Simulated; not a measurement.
# Charge state 0 of Cs_B in BP (F-43m), part 2 of 2

Aim: the structure, spin and electronic states of Cs_B in BP (F-43m) with charge 0. The model is a cell of 54 host atoms with 1 B taken out and 1 Cs put in.

Plane-wave PAW DFT, r2SCAN; relaxation and single points of a defect supercell.

So far: Set-up; Relaxation, r2SCAN.

### Step 3. Single point

Level of this step: plane-wave PAW DFT, r2SCAN; single point of a neutral defect supercell on the structure relaxed with r2SCAN; PAW set soft_1.

This run also reports how far each state near the gap is spread, and the spin density at the nuclei.

File q0_M2.point/input.yaml:

```yaml
crystal:
  checkpoint: "../q0_M2.relax.run"
  host: checkpoint
basis:
  ecutwfc: 500
  xc_grid: 2
hamiltonian:
  xc: r2scan
  pseudopotentials: { kind: paw, paw: { folder: soft_1 } }
kpoints:
  mp_grid: { grid: [2, 2, 2], shift: [0.5, 0.5, 0.5] }
magnetization:
  spin_polarized: true
  initial_magnetization: 2
  spin_locking: { lock_magnetization: hard }
scf:
  occupations: { method: fixed }
  max_iter: 80
output:
  forces: true
  eigenvalues: true
  charged_corrections:
    epsilon: 9.31
    static_epsilon: 9.42
    defect_position: [0.666667, 0.333333, 0.666667]
  eigenstates: { localisation: true }
  populations: true
  efg: {}
  band_densities: [{ bands: [v1, v1] }, { bands: [c1, c1] }]
  write_density: true
  write_potential: true
  volumetric_format: npy
  elf: true
checkpoint:
  read: "../q0_M2.relax.run"
  write: "../q0_M2.point.run"
  compress: false
  write_wavefunctions: false
  write_every: 100000
```

Command:

```bash
dft run input.yaml --threads 4 --pin off --max-ram 7536MiB --backend cpu --events-out ev --progress --plain --runs-dir out
```

Numbers of over 12 decimals in the logs are rounded to 6 here.

What it wrote:

```text
[...]
crystal.checkpoint: the structure is that of <dir>, a `relax` run, at its step 9: its result, under r2scan at a charge of 0 e; 54 atoms read, 0 with a starting moment; crystal.structure_sha256 for this input is
Cs: output.efg is read without spin–orbit coupling, which moves field gradients at and beside such atoms by some per cent and up to a factor of two; PAW files take it under magnetization.noncollinear and magnetization.spin_orbit
[...]
Crystal: 54 atoms, lattice volume = 630.129 Å³
Basis set: ecut = 500 eV, 16049 PW (Γ), exchange–correlation on 144×144×144 points (8 copies of the dense FFT grid, shifted against one another)
Bands: 166, of which v1, the nominal top of the filled ones, is band 111 counted from 1 (110 counted from 0)
Symmetry: 1 space group operations
[...]
k-points: 4 of 8 (time reversal used)
[...]
Stability of the state it starts from, as read at its close in the collinear treatment: not read, because the mixer in use, unlike msr1, does not test its closes by its own steps (another_mixer); its run was given moments
Starting moments: Σ|m| = 2 μB on 54 of 54 sites; this step starts from the density that it was given
[...]
SCF iter   1: F=—  HF=-30268.096907 eV  |F-HF|=—  |Δ(HF+E_count)|=         —  Δρ=4.77e-7 (↑4.77e-7 ↓4.67e-7)  dr2=3.47e-9  dr2_τ=2.31e-11  dr2_m=1.27e-11  M=2.000 μB ∫|m|=2.113 μB  β_m=1.20  ethr=4.95e-12  ⟨swp⟩=3.5  Hψ=3112  notcnv=0
[...]
SCF iter   2: F=-30268.096907 eV  HF=-30268.096907 eV  |F-HF|=1.58e-9  |Δ(HF+E_count)|=   1.20e-9  Δρ=3.60e-7 (↑3.60e-7 ↓3.57e-7)  dr2=1.99e-9  dr2_τ=1.29e-11  dr2_m=2.41e-12  M=2.000 μB ∫|m|=2.113 μB  ethr=1.56e-12  ⟨swp⟩=7.8  Hψ=5436  notcnv=0
SCF 1 converged in 2 iterations: F = -30268.096907 eV  dr2 = 1.99e-9
[...]
this state was not tested for a lower state beside it, because the mixer in use, unlike msr1, does not test its closes by its own steps (another_mixer; see scf.mixing.algorithm and scf.lower_state_search)
SCF converged after 2 iterations
Magnetization: 2.0000 μB (112.0000 up, 110.0000 down)
Absolute magnetization: 2.1149 μB (∫|ρ↑−ρ↓|, with the PAW one-centre terms)
[...]
Per-site moments (μB) at R_I (Å): [(0.0014511, 0.808800), (0.015249, 0.803015), (0.00146139, 0.808755), [... 51 left out ...]
Free energy (F): -30268.096907 eV
[...]
Internal energy: -30268.096907 eV  (E = F + TS)
E sigma→0 (E₀):  -30268.096907 eV
Fermi energy:    10.492954 (↑ 10.492954, ↓ 10.256971) eV
[...]
--- Forces (eV/Å), atoms counted from 1 ---
  atom   1  B      0.00031790    -0.00195897    -0.00067875
  atom   2  P     -0.00067839    -0.00421321    -0.00355527
  [... 2 atoms left out ...]
  atom   5  B     -0.00021591     0.00160732     0.00927553
  [... 3 atoms left out ...]
  atom   9  B      0.00313975     0.00617410    -0.00213715
  [... 1 atom left out ...]
  atom  11  B     -0.00493086    -0.00232466    -0.00298151
  [... 10 atoms left out ...]
  atom  22  P     -0.01422272    -0.01232882    -0.00864423
  [... 1 atom left out ...]
  atom  24  P      0.01072820     0.01769956     0.00088670
  [... 3 atoms left out ...]
  atom  28  P      0.00077328     0.00822238     0.00906150
  [... 11 atoms left out ...]
  atom  40  P      0.01151875     0.00015548     0.00487030
  [... 6 atoms left out ...]
  atom  47  Cs    -0.00342215     0.00131253     0.00503842
  [... 3 atoms left out ...]
  atom  51  B      0.00318314     0.00281956    -0.00101305
  [... 1 atom left out ...]
  atom  53  B     -0.00186944    -0.00358606    -0.00342006
  [... 1 atom left out ...]
  max |Σ_I F_I| component: 1.82e-3 eV/Å
--- PAW observables at the nuclei: V_zz in 10²¹ V/m², potentials from the cell's mean, atoms counted from 1 ---
  [... 8 lines on atoms farther from the defect left out ...]
  atom   5  B  V_zz =    +0.245745   η = 0.7796   by run symmetry: allowed
            electrostatic potential = -326.713381 V   contact ρ = 485.187008 e/Å³   contact ρ_s (e/Å³): all electrons +0.184967, valence +0.198809
  [... 6 lines on atoms farther from the defect left out ...]
  atom   9  B  V_zz =    +0.246288   η = 0.7903   by run symmetry: allowed
[...]
atom  11  B  V_zz =    +0.305928   η = 0.8917   by run symmetry: allowed
[...]
atom  22  P  V_zz =    -4.687020   η = 0.0016   by run symmetry: allowed
[...]
atom  24  P  V_zz =    -1.786955   η = 0.1000   by run symmetry: allowed
[...]
atom  28  P  V_zz =    -1.827776   η = 0.1010   by run symmetry: allowed
[...]
atom  40  P  V_zz =    -1.835761   η = 0.0997   by run symmetry: allowed
[...]
atom  47  Cs V_zz =    -2.220698   η = 0.0329   by run symmetry: allowed
[...]
atom  51  B  V_zz =    +0.246252   η = 0.7974   by run symmetry: allowed
[...]
atom  53  B  V_zz =    +0.305826   η = 0.8931   by run symmetry: allowed
[...]
--- Band table (eV; the first three rows and the last of 8) ---
[...]
[... further k-points left out ...]
--- Löwdin populations: 54 sites ---
  site symbol       q [e]    m [muB]
     0      B      3.6439     0.0037
     1      P      4.2334    -0.0025
  [... 2 atoms left out ...]
     4      B      3.6913     0.0621
  [... 3 atoms left out ...]
     8      B      3.6911     0.0619
  [... 1 atom left out ...]
    10      B      3.7039     0.0386
  [... 10 atoms left out ...]
    21      P      4.5816     0.1291
  [... 1 atom left out ...]
    23      P      4.5322     0.2881
  [... 3 atoms left out ...]
    27      P      4.5324     0.2861
  [... 11 atoms left out ...]
    39      P      4.5325     0.2856
  [... 6 atoms left out ...]
    46     Cs      7.9549     0.0447
  [... 3 atoms left out ...]
    50      B      3.6911     0.0617
  [... 1 atom left out ...]
    52      B      3.7039     0.0385
  [... 1 atom left out ...]
  spilling = 0.010235 (of n_electrons = 222.000000)
--- Band densities, each state counted as filled ---
  window                                       electrons  max residual (eV)  cut levels
  bands: [v1, v1]                    1.000000 + 1.000000             1.4e-5           0
  bands: [c1, c1]                    1.000000 + 1.000000             1.3e-5           0
```

Elapsed: 50 s, on 4 threads of Arm Neoverse V2, shared host; peak memory 3.1 GiB.

From eigenstates.tsv, first k-point; energies on the run's zero. The participation number counts the atoms that a state is spread over, of 54; bands count from 0.

| spin | band | energy (eV) | occupation | participation | largest share on | share |
| --- | --- | --- | --- | --- | --- | --- |
| down | 104 | 8.616 | 1.00 | 42.4 | B45 | 0.05 |
| down | 105 | 8.618 | 1.00 | 42.4 | B11 | 0.04 |
| down | 106 | 9.149 | 1.00 | 47.8 | P24 | 0.04 |
| down | 107 | 9.150 | 1.00 | 47.8 | P40 | 0.03 |
| down | 108 | 9.225 | 1.00 | 14.2 | P28 | 0.14 |
| down | 109 | 10.154 | 1.00 | 12.8 | P22 | 0.24 |
| down | 110 | 10.512 | 0.00 | 21.7 | P28 | 0.12 |
| down | 111 | 10.515 | 0.00 | 21.7 | P24 | 0.15 |
| down | 112 | 11.578 | 0.00 | 49.2 | P28 | 0.03 |
| down | 113 | 11.578 | 0.00 | 49.2 | P24 | 0.04 |
| down | 114 | 11.732 | 0.00 | 49.6 | P14 | 0.03 |
| up | 106 | 8.738 | 1.00 | 17.6 | P28 | 0.12 |
| up | 107 | 9.057 | 1.00 | 46.1 | P24 | 0.05 |
| up | 108 | 9.059 | 1.00 | 46.1 | P40 | 0.04 |
| up | 109 | 9.875 | 1.00 | 11.2 | P22 | 0.26 |
| up | 110 | 10.050 | 1.00 | 22.8 | P28 | 0.11 |
| up | 111 | 10.052 | 1.00 | 22.7 | P24 | 0.14 |
| up | 112 | 11.540 | 0.00 | 49.6 | P40 | 0.03 |
| up | 113 | 11.540 | 0.00 | 49.6 | P24 | 0.03 |
| up | 114 | 11.681 | 0.00 | 50.1 | P14 | 0.03 |
| up | 115 | 11.895 | 0.00 | 44.7 | P48 | 0.03 |
| up | 116 | 11.895 | 0.00 | 44.7 | P48 | 0.03 |

Under r2SCAN at the first k-point of a 2×2×2 shifted mesh, the highest filled state is spin down, spread over 13 of 54 atoms, and the lowest empty one, 0.36 eV above it, is spin down, spread over 22 of 54 atoms.

Valence electrons by atom (Löwdin), nearest atoms first, with the excess over far atoms of the same element, which can also hold differences between inequivalent host sites (the log counts sites from 0):

| atom | distance from the centre (Å) | electrons | excess |
| --- | --- | --- | --- |
| Cs47 | 0.04 | 7.955 | - |
| P40 | 2.70 | 4.533 | 0.270 |
| P28 | 2.71 | 4.532 | 0.270 |
| P24 | 2.71 | 4.532 | 0.269 |
| P22 | 2.78 | 4.582 | 0.319 |
| B11 | 3.23 | 3.704 | 0.063 |
| B9 | 3.23 | 3.691 | 0.050 |
| B5 | 3.24 | 3.691 | 0.050 |

The largest moments in the atoms' spheres: P24 0.09, P28 0.09, P40 0.09, Cs47 0.04, P22 0.04, B5 0.03 μB.

Contact couplings A = (2/3) μ0 ge μB gN μN ρs / (2S h), for each element's most abundant magnetic isotope:

| atom | isotope | distance from the centre (Å) | contact spin density (e/Å³) | A (MHz) |
| --- | --- | --- | --- | --- |
| P40 | 31P | 2.70 | 1.40 | 188.0 |
| P28 | 31P | 2.71 | 1.40 | 187.8 |
| P24 | 31P | 2.71 | 1.39 | 187.0 |
| P22 | 31P | 2.78 | 0.721 | 96.7 |
| P32 | 31P | 4.94 | 0.382 | 51.3 |
| P2 | 31P | 4.93 | 0.382 | 51.2 |
| P16 | 31P | 4.93 | 0.379 | 50.9 |
| P20 | 31P | 4.93 | 0.369 | 49.5 |
| P4 | 31P | 4.94 | 0.367 | 49.3 |
| P34 | 31P | 4.94 | 0.367 | 49.3 |

Spin density in the ac plane at fractional y = 0.333, through the centre, with atoms of B and Cs within 0.45 Å of it.

Values in units of 1e-2 e/Å³, 13 rows by 16 columns, each cell a mean:
```
 0.1  0.1  0.1  0.3  0.4  0.8  0.6  0.7  1.0  0.8  0.4  0.6  0.4  0.4  0.1  0.0
 0.0  0.0  0.0  0.2  0.5  0.4  0.3  0.4  1.0  1.2  0.6  0.1  0.2  0.5  0.5  0.2
 0.0  0.0  0.0  0.2  0.3  0.3  0.2  0.2  0.3  0.3  0.2  0.1  0.0  0.1  0.4  0.4
 0.3  0.3 -0.1  0.6  1.2  0.8  0.6  0.3  0.8  0.9  0.3  0.6  0.2  0.1  0.2  0.6
 1.5  3.0  1.0  0.3  3.1  2.0  0.8  0.6  0.4  0.4 -0.1  0.3  0.3  0.4  0.6  0.3
 0.1  1.0  1.7  0.6  1.0  1.2  0.2  0.4  0.5  0.3  0.5  1.1  0.5  0.5  1.5  0.7
 0.1  0.3  0.0  0.4  0.4  0.0  0.0  0.2  0.3  0.6  0.4  0.4  0.3  0.3  1.0  0.7
 0.0  0.1  0.0  0.0  0.4  0.2  0.0  0.1  0.0  0.3  0.8  0.5  0.2  0.2  0.4  0.6
 1.9  2.3  0.4  0.1  0.4  0.3  0.2  0.0  0.3  1.7  2.0  0.9  0.3  0.3  0.5  0.8
 1.3  3.6  2.1  0.6  0.6  0.3  0.3  0.4  0.4  1.1  2.6  1.4  0.3  0.3  0.5  0.4
 0.1  0.3  0.0  0.2  1.2  0.1  0.0  0.0  0.7  1.2  0.2  0.2  0.2  0.1  0.2  0.2
 0.0  0.0  0.0  1.0  3.7  1.6  0.0  0.3  0.1  2.1  2.4  0.3  0.0  0.0  0.0  0.1
 0.0  0.0  0.0  0.4  2.1  2.1  0.1  0.1  0.0  0.5  1.8  0.5  0.0  0.0  0.0  0.1
```
Columns run along a (9.6 Å), rows up along c (9.6 Å). Atoms in or near the plane, at fractional coordinates: B at (0.00, 0.00), B at (0.00, 0.33), B at (0.00, 0.67), B at (0.33, 0.00), B at (0.33, 0.33), B at (0.33, 0.67), B at (0.67, 0.00), B at (0.67, 0.33), Cs at (0.66, 0.67).

ELF in the ac plane at fractional y = 0.333, through the centre, with atoms of B and Cs within 0.45 Å of it. It is the smooth field of the valence electrons, not physical close to the nuclei.

Ten even steps from '0' (0.03) to '9' (0.90), each cell a mean:
```
038987995138977895138987995
658996799657887788558996799
745786478754555555546886578
521357777531111221112467777
520026999620014665310036998
741014799740038999973014799
454224643453028986798203553
047656850036315972279613650
138987995148742695259823785
757996798558974268889832689
865676577547886425899722678
653247887423567752356412677
642016998511247886201002798
852003799730025898520002689
553113554443113564454224554
036545750037644650037756750
038877995139986885138987995
558996899648997799658996799
756886578745786578756886578
532367776421256787532357787
520026998410015899620026999
730014898632123689741003799
443214553455445544454213554
037656740048767860037656750
```
Columns run along a (9.6 Å), rows up along c (9.6 Å). Atoms in or near the plane, at fractional coordinates: B at (0.00, 0.00), B at (0.00, 0.33), B at (0.00, 0.67), B at (0.33, 0.00), B at (0.33, 0.33), B at (0.33, 0.67), B at (0.67, 0.00), B at (0.67, 0.33), Cs at (0.66, 0.67).

Electrostatic potential energy in the ac plane at fractional y = 0.333, through the centre, with atoms of B and Cs within 0.45 Å of it. With pseudopotentials it is smooth inside the atoms' cores, unlike the true potential.

Values in eV, 13 rows by 16 columns, each cell a mean:
```
-21  -3   1  -6  -3 -18  -9   5   1   4 -10 -18   2  -4  -4  -6
  8   9   4 -16 -10   6   9  11   8   8  10   9   9  -3 -19  -2
  9  12  11   6   1   7  12  11   6  -2   1   8  12  10   3   2
-11   9  11   8 -14 -16   6  11   2 -13 -14  -9   6  11   5 -19
-29  -4   4   1  -7 -28 -11   9   7  -8 -14 -14  -7   9   9 -13
  1   5   0 -20  -8   3   4   5   6   6  -4 -10  -5   7   7   3
  3   9   9   0  -3   7  10   6   2   7  10   9   9  10   9   2
  1   9  11   9  -4  -4   9  11   8   1  -4   7  12  12   7  -5
-28   0   7   6 -12 -31 -10   7   6  -2 -29 -20   6   7   5 -23
-11  -1  -2 -16  -3  -6  -4   3 -13  -8  -4 -11   3  -8 -13  -1
  9  11   7  -9  -9   7  10   9  -3 -13   3  10  10   3 -12  -2
  8  12  12   8   0   4  10  10   9   3   2  10  12  11   6   1
-21   6  10   7 -18 -26  -2   5   4  -4 -28 -13   8  10   4 -25
```
Columns run along a (9.6 Å; values clipped at the 3rd and 97th percentile), rows up along c (9.6 Å). Atoms in or near the plane, at fractional coordinates: B at (0.00, 0.00), B at (0.00, 0.33), B at (0.00, 0.67), B at (0.33, 0.00), B at (0.33, 0.33), B at (0.33, 0.67), B at (0.67, 0.00), B at (0.67, 0.33), Cs at (0.66, 0.67).

From the caveats of place-levels on the r2SCAN run of this state at a 2×2×2 shifted mesh, each cut to its opening words:

- charge 0 (2 μB): flagged: stability check not made

### Step 4. What came out

- charge: 0
- total moment: 2.00 μB, locked in the input
- energy gained in the first finished relaxation of this state as set up: 21.46 eV, from the randomly displaced start
- largest displacement from the ideal sites: 0.81 Å
- neighbours of Cs47: P 2.72, P 2.72, P 2.72, P 2.74, B 3.21, B 3.21, B 3.21, B 3.24, B 3.24, B 3.24, B 3.24, B 3.25, B 3.25, B 3.27 Å
- move of Cs47 off its site: 0.04 Å
- highest filled state at the first k-point: spin down, spread over 13 of 54 atoms
- lowest empty state at the first k-point: 0.36 eV above it, spin down, spread over 22 of 54 atoms
- largest contact hyperfine coupling: 188 MHz (31P, P40)

At charge 0 the cell relaxes by 21.46 eV from its start (a figure that depends in part on that start) in its first finished relaxation; after the last one (r2SCAN) atoms stand up to 0.81 Å from the ideal sites; at the first k-point the highest filled state is spread over 13 of 54 atoms and the lowest empty one lies 0.36 eV above it. place-levels (r2SCAN) holds charge 0 at 2 μB (lowest) and 0 μB (0.17 eV over the lowest), and puts (+1/0) at 0.56 eV and (0/−1) at 1.22 eV above the valence top, with a gap of 1.41 eV. The energy fell by 21.461 eV from the randomly displaced start; against the sites as typed, P22 ends farthest off, by 0.81 Å, once the mean shift is taken out. Keep in mind: r2SCAN makes the gap too small and tends to spread out bound carriers; spin–orbit coupling, which can matter with heavy atoms, is left out.

[Logs are printed without paths, hosts, clocks, repeated set-up lines and the standing remarks that a program may print on its own settings, such as how far it seeks lower states.]

[Hosts, paths, dates, database ids (printed as entryN), source tags and the programs' standing remarks are cut or masked in the printed files.]

[A defect's name tells the site on which it was built; relaxed atoms can leave that site.]

[For some hosts the program warned that the k-mesh of the response run may be too coarse for force constants and the static dielectric constant; such warnings are not shown here.]
